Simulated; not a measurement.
**BiPO4 (P2_1/m): the host for defect calculations**

Aim: the runs on the perfect crystal BiPO4 (P2_1/m) that a defect calculation needs first.

Method: plane-wave PAW DFT, PBEsol; single point of the host's primitive cell on a dense mesh; PAW set soft_1, in the first sound run; inputs show where later runs differ.

## Step 1: The starting structure

Symmetry: Cmcm, No. 63, orthorhombic system. Conventional cell: a = 6.996 Å, b = 6.355 Å, c = 7.198 Å, α = 90.00°, β = 90.00°, γ = 90.00°. Bi has 8 O at 2.38 to 2.70 Å nearest. Nearest to P lie 4 O at 1.54 to 1.56 Å. Nearest to O lie 1 P at 1.56 Å and 2 Bi at 2.38 to 2.41 Å. Nearest to O lie 1 P at 1.54 Å and 2 Bi at 2.39 to 2.70 Å. Farther neighbours and most contacts between anions are not listed. That group holds within 0.01 Å; judged at 0.001 Å it is P2_1/m (No. 11).

## Step 2: Primitive cell on a dense mesh

A dense mesh gives the host's converged energy, against which the supercell's sampling is tested.

dense/input.yaml

```yaml
crystal:
  lattice:
    - [4.7249831427, 0.0, -0.0235137375]
    - [0.0, 7.1978263517, 0.0]
    - [-0.4294805951, 0.0, 4.7064667086]
  atoms:
    - { symbol: Bi, position: [0.1348010597, 0.75, 0.1345471455] }
    - { symbol: Bi, position: [0.8651989403, 0.25, 0.8654528545] }
    - { symbol: P, position: [0.6568022629, 0.75, 0.6563079946] }
    - { symbol: P, position: [0.3431977371, 0.25, 0.3436920054] }
    - { symbol: O, position: [0.8114937731, 0.5817794232, 0.8112302087] }
    - { symbol: O, position: [0.3112914757, 0.25, 0.6654325432] }
    - { symbol: O, position: [0.1885062269, 0.0817794232, 0.1887697913] }
    - { symbol: O, position: [0.1885062269, 0.4182205768, 0.1887697913] }
    - { symbol: O, position: [0.8114937731, 0.9182205768, 0.8112302087] }
    - { symbol: O, position: [0.6887085243, 0.75, 0.3345674568] }
    - { symbol: O, position: [0.3348994871, 0.75, 0.6875340032] }
    - { symbol: O, position: [0.6651005129, 0.25, 0.3124659968] }
basis:
  ecutwfc: 420
  xc_grid: 2
hamiltonian:
  xc: pbesol
  pseudopotentials: { kind: paw, paw: { folder: soft_1 }, xc_functional: pbe }
kpoints:
  mp_grid: { grid: [6, 4, 6] }
scf:
  occupations: { method: fermi_dirac, width: 0.01 }
  max_iter: 80
```

Launch:

```
$ dft run input.yaml --threads 4 --pin off --max-ram 15073MiB --backend cpu --events-out ev --progress --plain --runs-dir out
```

Numbers of over 12 decimals in the logs are rounded to 6 here.

Log:

```text
Engine: dft, aarch64-unknown-linux-gnu
Pseudopotentials: kind: paw
Pseudopotential: Bi, paw, valence charge 15, recommended cutoff 420 eV (normal), soft_1/Bi.paw
Pseudopotential: P, paw, valence charge 5, recommended cutoff 420 eV (normal), soft_1/P.paw
Pseudopotential: O, paw, valence charge 6, recommended cutoff 420 eV (normal), soft_1/O.paw
Functional definition: PBEsol
  exchange = pbesol_x
  correlation = pbesol_c
Crystal: 12 atoms, lattice volume = 159.992 Å³
Basis set: ecut = 420 eV, 3109 PW (Γ), exchange–correlation on 64×100×64 points (8 copies of the dense FFT grid, shifted against one another)
Bands: 56, of which v1, the nominal top of the filled ones, is band 44 counted from 1 (43 counted from 0)
Symmetry: 4 space group operations
Space group: P21/m (ITA 11), of the structure as read, at distance tolerance 5.4e-5 Å
k-points: 60 of 144
Non-local potential: Bi, projectors of the file, l = 0: 2, l = 1: 2, l = 2: 2, l = 3: 1
Non-local potential: P, projectors of the file, l = 0: 2, l = 1: 2, l = 2: 1
Non-local potential: O, projectors of the file, l = 0: 2, l = 1: 2, l = 2: 1
PAW form: soft (Blöchl's): semilocal exchange-correlation on the pseudo side does not see the compensation charge
PAW frozen core: Bi, regenerated for the run's functional, and the local potential with it (the file was generated under x = pbe(κ = 0.804, μ = 0.219515), c = pbe(β = 0.066725))
PAW frozen core: P, regenerated for the run's functional, and the local potential with it (the file was generated under x = pbe(κ = 0.804, μ = 0.219515), c = pbe(β = 0.066725))
PAW frozen core: O, regenerated for the run's functional, and the local potential with it (the file was generated under x = pbe(κ = 0.804, μ = 0.219515), c = pbe(β = 0.066725))
PAW one-centre angular grid: Bi, 590 points (default); XC on 64 Gauss nodes
PAW one-centre angular grid: P, 110 points (default); XC on 64 Gauss nodes
PAW one-centre angular grid: O, 110 points (default); XC on 64 Gauss nodes
Initial density: superposition of atomic densities (chi_scale 0.1, normalization cell, long waves kept (reshape's long-wave potential 0.05 eV rms))
Initial wavefunctions: pseudopotential atomic-orbital guess
Functional: x = pbesol(κ = 0.804, μ = 0.123457), c = pbesol(β = 0.046)
SCF iter   1: F=—  HF=-30461.557691 eV  |F-HF|=—  |Δ(HF+E_count)|=         —  Δρ=8.09e-2  dr2=9.13e0  ethr=3.10e-3  ⟨swp⟩=7.2  Hψ=15359  notcnv=0  defer=30
preconditioner: auto → Resta (q_TF=auto, 2.470 Å⁻¹)  ε∞=3.2  [insulator: Δε(μ)=4.265 eV  Ē_g=18.515 eV  σ=0.010 eV  W_gap=1.00  n_scr=36 (ndim 8)  ℏωp=27.5 eV  f_vac=0.021  D(μ)=0.00/eV (n_scr^D=0)  ε∞_Penn≈3.2]
SCF iter   2: F=—  HF=-30459.514636 eV  |F-HF|=—  |Δ(HF+E_count)|=    2.04e0  Δρ=3.60e-2  dr2=9.54e-1  ethr=3.10e-3  ⟨swp⟩=3.9  Hψ=8618  notcnv=0  defer=359
SCF iter   3: F=—  HF=-30459.415997 eV  |F-HF|=—  |Δ(HF+E_count)|=   9.86e-2  Δρ=1.52e-2  dr2=2.41e-1  ethr=1.08e-3  ⟨swp⟩=4.0  Hψ=6233  notcnv=0  defer=59
automatic band count: iteration 3 solves 51 bands in place of 56: the levels show a gap, and the empty bands left out lie too high to hold charge; the band table lists the bands solved (type scf.n_extra_bands for more)
SCF iter   4: F=—  HF=-30459.415604 eV  |F-HF|=—  |Δ(HF+E_count)|=   3.93e-4  Δρ=2.60e-3  dr2=7.29e-3  ethr=2.74e-4  ⟨swp⟩=3.5  Hψ=6183  notcnv=0  defer=59
SCF iter   5: F=—  HF=-30459.420209 eV  |F-HF|=—  |Δ(HF+E_count)|=   4.61e-3  Δρ=9.74e-4  dr2=1.34e-3  ethr=8.29e-6  ⟨swp⟩=3.2  Hψ=5840  notcnv=0  defer=59
SCF iter   6: F=—  HF=-30459.420937 eV  |F-HF|=—  |Δ(HF+E_count)|=   7.28e-4  Δρ=6.29e-4  dr2=5.07e-4  ethr=1.53e-6  ⟨swp⟩=2.8  Hψ=5441  notcnv=0  defer=59
SCF iter   7: F=—  HF=-30459.421025 eV  |F-HF|=—  |Δ(HF+E_count)|=   8.78e-5  Δρ=1.12e-4  dr2=1.77e-5  ethr=5.76e-7  ⟨swp⟩=2.4  Hψ=5429  notcnv=0  defer=59
SCF iter   8: F=—  HF=-30459.420795 eV  |F-HF|=—  |Δ(HF+E_count)|=   2.30e-4  Δρ=2.95e-5  dr2=1.51e-6  ethr=2.02e-8  ⟨swp⟩=2.9  Hψ=5204  notcnv=0  defer=59
SCF iter   9: F=-30459.420797 eV  HF=-30459.420797 eV  |F-HF|=2.99e-8  |Δ(HF+E_count)|=   2.07e-6  Δρ=6.26e-6  dr2=5.78e-8  ethr=1.82e-10  ⟨swp⟩=2.6  Hψ=9474  notcnv=0
SCF 1 converged in 9 iterations: F = -30459.420797 eV  dr2 = 5.78e-8
  greatest PAW one-centre occupation: 0.991 electrons in one spin orbital (limit 2), on the Bi atom at site 1 (counted from 0), in its partial waves of l = 2
SCF converged after 9 iterations
Free energy (F): -30459.420797 eV
Harris-Foulkes:  -30459.420797 eV  (|F-HF|=2.99e-8)
Internal energy: -30459.420797 eV  (E = F + TS)
E sigma→0 (E₀):  -30459.420797 eV
Fermi energy:    8.522413 eV
--- Per-component energies (eV) ---
  E_band       = -337.671404
  E_kinetic    = 2014.025194
  E_local      = -5834.834093  (includes V_loc(G=0)·N_el)
  E_nonlocal   = 1304.676213
  E_hartree    = 2120.420733
  E_xc         = -1021.235390
  E_vxc        = -1122.219573  (∫ρ·V_xc dr)
  E_paw        = -23352.846441  (= ΣΔE_a)
  E_vpaw       = -940.158790  (= ΣTr[D̂ρ^β])
  E_aug_tail   = 0.006750  (compensation charges beyond the density's cutoff)
  E_ewald      = -5690.187848
  E_core_change = 0.554084  (= ΣΔE_core)
  E_smearing   = -0.000000  (= −TS)
  E_closure    = -0.000000  (closes the sum)
  Σ components = -30459.420797   (vs F -30459.420797, Δ=0.00e0)
```

It took 6.3 s on 4 threads of Arm Neoverse V2, shared host; peak memory 0.71 GiB; 24 s of CPU time.

## Step 3: Self-consistent run

This step: plane-wave PAW DFT, PBEsol; single point of the defect-free supercell, a test of its k-points; PAW set soft_1.

System of this step: BiPO4 (P2_1/m). Symmetry: Cmcm, No. 63, orthorhombic system. Conventional cell: a = 6.996 Å, b = 6.355 Å, c = 7.198 Å, α = 90.00°, β = 90.00°, γ = 90.00°. Bi has 8 O at 2.38 to 2.70 Å nearest. P has 4 O at 1.54 to 1.56 Å nearest. Nearest to O lie 1 P at 1.56 Å and 2 Bi at 2.38 to 2.41 Å. Nearest to O lie 1 P at 1.54 Å and 2 Bi at 2.39 to 2.70 Å. Farther neighbours and most contacts between anions are not listed. That group holds within 0.01 Å; judged at 0.001 Å it is P2_1/m (No. 11).

pristine.sampling/input.yaml

```yaml
crystal:
  lattice:
    - [-0.4294805951, 7.1978263517, 4.7064667086]
    - [4.2955025476, 0.0, 4.6829529711]
    - [4.7249831427, 7.1978263517, -0.0235137375]
  atoms:
    - { symbol: Bi, position: [0.3748730429, 0.7596741026, 0.3751269571] }
    - { symbol: Bi, position: [0.8748730429, 0.2596741026, 0.8751269571] }
    - { symbol: Bi, position: [0.1251269571, 0.7403258974, 0.1248730429] }
    - { symbol: Bi, position: [0.6251269571, 0.2403258974, 0.6248730429] }
    - { symbol: P, position: [0.3747528658, 0.2815551288, 0.3752471342] }
    - { symbol: P, position: [0.8747528658, 0.7815551288, 0.8752471342] }
    - { symbol: P, position: [0.1252471342, 0.2184448712, 0.1247528658] }
    - { symbol: P, position: [0.6252471342, 0.7184448712, 0.6247528658] }
    - { symbol: O, position: [0.2907579294, 0.5204722793, 0.2910214938] }
    - { symbol: O, position: [0.7907579294, 0.0204722793, 0.7910214938] }
    - { symbol: O, position: [0.3020705337, 0.3633620095, 0.9479294663] }
    - { symbol: O, position: [0.8020705337, 0.8633620095, 0.4479294663] }
    - { symbol: O, position: [0.0410214938, 0.1477482975, 0.0407579294] }
    - { symbol: O, position: [0.5410214938, 0.6477482975, 0.5407579294] }
    - { symbol: O, position: [0.2092420706, 0.9795277207, 0.2089785062] }
    - { symbol: O, position: [0.7092420706, 0.4795277207, 0.7089785062] }
    - { symbol: O, position: [0.4589785062, 0.3522517025, 0.4592420706] }
    - { symbol: O, position: [0.9589785062, 0.8522517025, 0.9592420706] }
    - { symbol: O, position: [0.1979294663, 0.1366379905, 0.5520705337] }
    - { symbol: O, position: [0.6979294663, 0.6366379905, 0.0520705337] }
    - { symbol: O, position: [0.051317258, 0.6362167452, 0.698682742] }
    - { symbol: O, position: [0.551317258, 0.1362167452, 0.198682742] }
    - { symbol: O, position: [0.448682742, 0.8637832548, 0.801317258] }
    - { symbol: O, position: [0.948682742, 0.3637832548, 0.301317258] }
basis:
  ecutwfc: 420
  xc_grid: 2
hamiltonian:
  xc: pbesol
  pseudopotentials: { kind: paw, paw: { folder: soft_1 }, xc_functional: pbe }
kpoints:
  mp_grid: { grid: [1, 1, 1], shift: [0.25, 0.25, 0.25] }
scf:
  occupations: { method: fermi_dirac, width: 0.01 }
  max_iter: 80
```

Log:

```text
[...]
Crystal: 24 atoms, lattice volume = 319.985 Å³
Basis set: ecut = 420 eV, 6273 PW (Γ), exchange–correlation on 120×90×120 points (8 copies of the dense FFT grid, shifted against one another)
Bands: 112, of which v1, the nominal top of the filled ones, is band 88 counted from 1 (87 counted from 0)
Symmetry: 4 space group operations
k-points: 1
[...]
SCF iter   1: F=—  HF=-60924.472634 eV  |F-HF|=—  |Δ(HF+E_count)|=         —  Δρ=7.92e-2  dr2=1.73e1  ethr=3.10e-3  ⟨swp⟩=7.0  Hψ=531  notcnv=0  defer=2
[...]
SCF iter  10: F=-60920.370657 eV  HF=-60920.370657 eV  |F-HF|=4.32e-8  |Δ(HF+E_count)|=   4.26e-8  Δρ=6.08e-6  dr2=1.01e-7  ethr=1.82e-10  ⟨swp⟩=3.0  Hψ=239  notcnv=0
SCF 1 converged in 10 iterations: F = -60920.370657 eV  dr2 = 1.01e-7
[...]
SCF converged after 10 iterations
Free energy (F): -60920.370657 eV
[...]
Internal energy: -60920.370657 eV  (E = F + TS)
E sigma→0 (E₀):  -60920.370657 eV
Fermi energy:    8.754389 eV
[...]
```

It took 0.99 s on 4 threads; peak memory 0.52 GiB; 3.3 s of CPU time.

Numbers from this step:

| Property | Result |
| --- | --- |
| energy over dense mesh | -0.06371 eV/atom |

## Step 4: Defect free supercell relaxed from its symmetric sites

This cell, the one that will hold the defects, is built from the relaxed host. Its coarser k-points can move the atoms a little, so it is relaxed from the symmetric sites, as the reference for the test of stability.

This step: plane-wave PAW DFT, PBEsol; relaxation of the defect-free supercell from its symmetric sites; PAW set soft_1.

pristine.symmetric/input.yaml, as its differences from pristine.sampling/input.yaml of step 3:

```diff
@@ -37,3 +37,3 @@
 kpoints:
-  mp_grid: { grid: [1, 1, 1], shift: [0.25, 0.25, 0.25] }
+  mp_grid: { grid: [2, 2, 2], shift: [0.5, 0.5, 0.5] }
 scf:
@@ -41 +41,12 @@
   max_iter: 80
+output:
+  forces: true
+relax:
+  f_tol: 0.01
+  max_steps: 60
+  escape_saddle: false
+checkpoint:
+  write: "../pristine.symmetric.run"
+  compress: false
+  write_wavefunctions: false
+  write_every: 100000
```

Log:

```text
[... repeated set-up lines and file paths are left out, and long positions are rounded to six places ...]
Warning: crystal.symmetry: narrowed to the stabiliser of the k-point mesh — unitary ops 8 → 4; [...]
[...]
Crystal: 24 atoms, lattice volume = 319.985 Å³
Basis set: ecut = 420 eV, 6273 PW (Γ), exchange–correlation on 120×90×120 points (8 copies of the dense FFT grid, shifted against one another)
Bands: 112, of which v1, the nominal top of the filled ones, is band 88 counted from 1 (87 counted from 0)
Symmetry: 4 space group operations
k-points: 4 of 8
[...]
SCF iter   1: F=—  HF=-60923.091311 eV  |F-HF|=—  |Δ(HF+E_count)|=         —  Δρ=8.09e-2  dr2=1.83e1  ethr=3.10e-3  ⟨swp⟩=6.8  Hψ=1995  notcnv=0  defer=30
[...]
SCF iter   8: F=-60918.810546 eV  HF=-60918.810544 eV  |F-HF|=1.93e-6  |Δ(HF+E_count)|=   2.92e-5  Δρ=2.64e-5  dr2=2.25e-6  ethr=1.42e-9  ⟨swp⟩=6.0  Hψ=1636  notcnv=0
SCF 1 converged in 8 iterations: F = -60918.810546 eV  dr2 = 2.25e-6
[...]
relax step   1: F+E_penalty+E_count = -60918.81054616 eV  Δ(F+E_penalty+E_count) = +0.000e0 eV  max|allowed force component| = 2.913e-2 eV/Å  Δτ_max = 0.0000 Å  (8 SCF iters, dr2 threshold 2.50e-6 eV, accepted)
[... the SCF cycles and remarks between the steps are left out from here to the last step ...]
relax step   2: F+E_penalty+E_count = -60918.81101894 eV  Δ(F+E_penalty+E_count) = -4.728e-4 eV  max|allowed force component| = 2.623e-2 eV/Å  Δτ_max = 0.0033 Å  (5 SCF iters, accepted)
relax step   3: F+E_penalty+E_count = -60918.81111444 eV  Δ(F+E_penalty+E_count) = -9.550e-5 eV  max|allowed force component| = 2.325e-2 eV/Å  Δτ_max = 0.0023 Å  (5 SCF iters, accepted)
relax step   4: F+E_penalty+E_count = -60918.81116850 eV  Δ(F+E_penalty+E_count) = -5.406e-5 eV  max|allowed force component| = 1.065e-2 eV/Å  Δτ_max = 0.0011 Å  (4 SCF iters, dr2 threshold 4.24e-7 eV, accepted)
SCF iter   1: F=—  HF=-60918.811492 eV  |F-HF|=—  |Δ(HF+E_count)|=         —  Δρ=8.21e-5  dr2=1.23e-5  ethr=7.80e-8  ⟨swp⟩=3.0  Hψ=843  notcnv=0  defer=77
[...]
SCF iter   4: F=-60918.811184 eV  HF=-60918.811184 eV  |F-HF|=2.40e-8  |Δ(HF+E_count)|=   8.38e-9  Δρ=4.19e-6  dr2=4.11e-8  ethr=5.68e-11  ⟨swp⟩=5.2  Hψ=1488  notcnv=0
SCF 5 converged in 4 iterations: F = -60918.811184 eV  dr2 = 4.11e-8
relax step   5: F+E_penalty+E_count = -60918.81118385 eV  Δ(F+E_penalty+E_count) = -1.534e-5 eV  max|allowed force component| = 2.496e-3 eV/Å  Δτ_max = 0.0009 Å  (4 SCF iters, accepted)
SCF converged after 4 iterations
Free energy (F): -60918.811184 eV
[...]
Internal energy: -60918.811184 eV  (E = F + TS)
E sigma→0 (E₀):  -60918.811184 eV
Fermi energy:    8.701760 eV
[...]
--- Forces (eV/Å), atoms counted from 1 ---
  atom   1  Bi    -0.00050174     0.00049299    -0.00035550
  atom   2  Bi    -0.00050174     0.00049299    -0.00035550
  atom   3  Bi     0.00050174    -0.00049299     0.00035550
  atom   4  Bi     0.00050174    -0.00049299     0.00035550
  atom   5  P      0.00128097     0.00078392     0.00170025
  atom   6  P      0.00128097     0.00078392     0.00170025
  atom   7  P     -0.00128097    -0.00078392    -0.00170025
  atom   8  P     -0.00128097    -0.00078392    -0.00170025
  atom   9  O      0.00030723     0.00114158     0.00020253
  atom  10  O      0.00030723     0.00114158     0.00020253
  atom  11  O     -0.00151518     0.00008813     0.00238154
  atom  12  O     -0.00151518     0.00008813     0.00238154
  atom  13  O     -0.00014048     0.00202845    -0.00002625
  atom  14  O     -0.00014048     0.00202845    -0.00002625
  atom  15  O     -0.00030723    -0.00114158    -0.00020253
  atom  16  O     -0.00030723    -0.00114158    -0.00020253
  atom  17  O      0.00014048    -0.00202845     0.00002625
  atom  18  O      0.00014048    -0.00202845     0.00002625
  atom  19  O      0.00151518    -0.00008813    -0.00238154
  atom  20  O      0.00151518    -0.00008813    -0.00238154
  atom  21  O     -0.00249577    -0.00008810     0.00082950
  atom  22  O     -0.00249577    -0.00008810     0.00082950
  atom  23  O      0.00249577     0.00008810    -0.00082950
  atom  24  O      0.00249577     0.00008810    -0.00082950
  max |Σ_I F_I| component: 1.68e-18 eV/Å
--- Relaxed structure (5 steps of the walk, 5 accepted, 0 SCFs on fresh bases) ---
  F+E_penalty+E_count = -60918.81118385 eV   max|allowed force component| = 2.496e-3 eV/Å
  atoms:
    - { symbol: Bi, position: [0.374846, 0.760590, 0.375148] }
    - { symbol: Bi, position: [0.874846, 0.260590, 0.875148] }
    - { symbol: Bi, position: [0.125154, 0.739410, 0.124852] }
    - { symbol: Bi, position: [0.625154, 0.239410, 0.624852] }
    - { symbol: P, position: [0.374682, 0.281486, 0.375311] }
    - { symbol: P, position: [0.874682, 0.781486, 0.875311] }
    - { symbol: P, position: [0.125318, 0.218514, 0.124689] }
    - { symbol: P, position: [0.625318, 0.718514, 0.624689] }
    - { symbol: O, position: [0.290730, 0.520385, 0.291078] }
    - { symbol: O, position: [0.790730, 0.020385, 0.791078] }
    - { symbol: O, position: [0.302149, 0.363658, 0.947862] }
    - { symbol: O, position: [0.802149, 0.863658, 0.447862] }
    - { symbol: O, position: [0.041080, 0.147819, 0.040732] }
    - { symbol: O, position: [0.541080, 0.647819, 0.540732] }
    - { symbol: O, position: [0.209270, 0.979615, 0.208922] }
    - { symbol: O, position: [0.709270, 0.479615, 0.708922] }
    - { symbol: O, position: [0.458920, 0.352181, 0.459268] }
    - { symbol: O, position: [0.958920, 0.852181, 0.959268] }
    - { symbol: O, position: [0.197851, 0.136342, 0.552138] }
    - { symbol: O, position: [0.697851, 0.636342, 0.052138] }
    - { symbol: O, position: [0.051186, 0.635836, 0.698803] }
    - { symbol: O, position: [0.551186, 0.135836, 0.198803] }
    - { symbol: O, position: [0.448814, 0.864164, 0.801197] }
    - { symbol: O, position: [0.948814, 0.364164, 0.301197] }
```

Wall time 7.8 s (4 threads); peak memory 0.97 GiB.

The steps of the relaxation:

```csv
step,energy less that of the first step (eV),largest force component (eV/Å)
1,0.0000,0.0291
2,-0.0005,0.0262
3,-0.0006,0.0232
4,-0.0006,0.0107
5,-0.0006,0.0025
```

Final coordinates:

```xyz
24
Lattice="-0.4295 7.1978 4.7065 4.2955 0.0000 4.6830 4.7250 7.1978 -0.0235" Properties=species:S:1:pos:R:3 pbc="T T T"
Bi    4.8787    5.3983    5.3172
Bi    4.8787   12.5962    5.3172
Bi    3.7123    1.7995    4.0487
Bi    3.7123    8.9973    4.0487
P     2.8215    5.3983    3.0728
P     7.1170   12.5961    7.7557
P     1.4740    1.7995    1.6102
P     5.7695    8.9973    6.2931
O     3.4858    4.1877    3.7984
O     3.4858   11.3856    3.7984
O     5.9110    8.9974    3.1028
O     5.4815    8.9974    7.8092
O     0.8098    0.5889    0.8846
O     5.1053    7.7867    5.5676
O     5.1052    3.0101    5.5675
O     5.1052   10.2079    5.5675
O     3.4857    6.6090    3.7983
O     7.7812   13.8068    8.4813
O     3.1095    5.3983    1.5567
O     2.6800    5.3983    6.2631
O     6.0111    5.3983    3.2021
O     1.2861    5.3983    3.2256
O     7.3049    8.9974    6.1403
O     2.5799    8.9974    6.1638
```

From the first step to the last the energy fell by 0.001 eV, and the largest move was 0.006 Å (Bi1 and 3 other atoms alike).

[end of part 1 of 2]

[Logs are printed without paths, hosts, clocks, repeated set-up lines and the standing remarks that a program may print on its own settings, such as how far it seeks lower states.]

[Hosts, paths, dates, database ids (printed as entryN), source tags and the programs' standing remarks are cut or masked in the printed files.]

[Runs of the host that timed out are not shown.]

[For some hosts the program warned that the k-mesh of the response run may be too coarse for force constants and the static dielectric constant; such warnings are not always shown.]
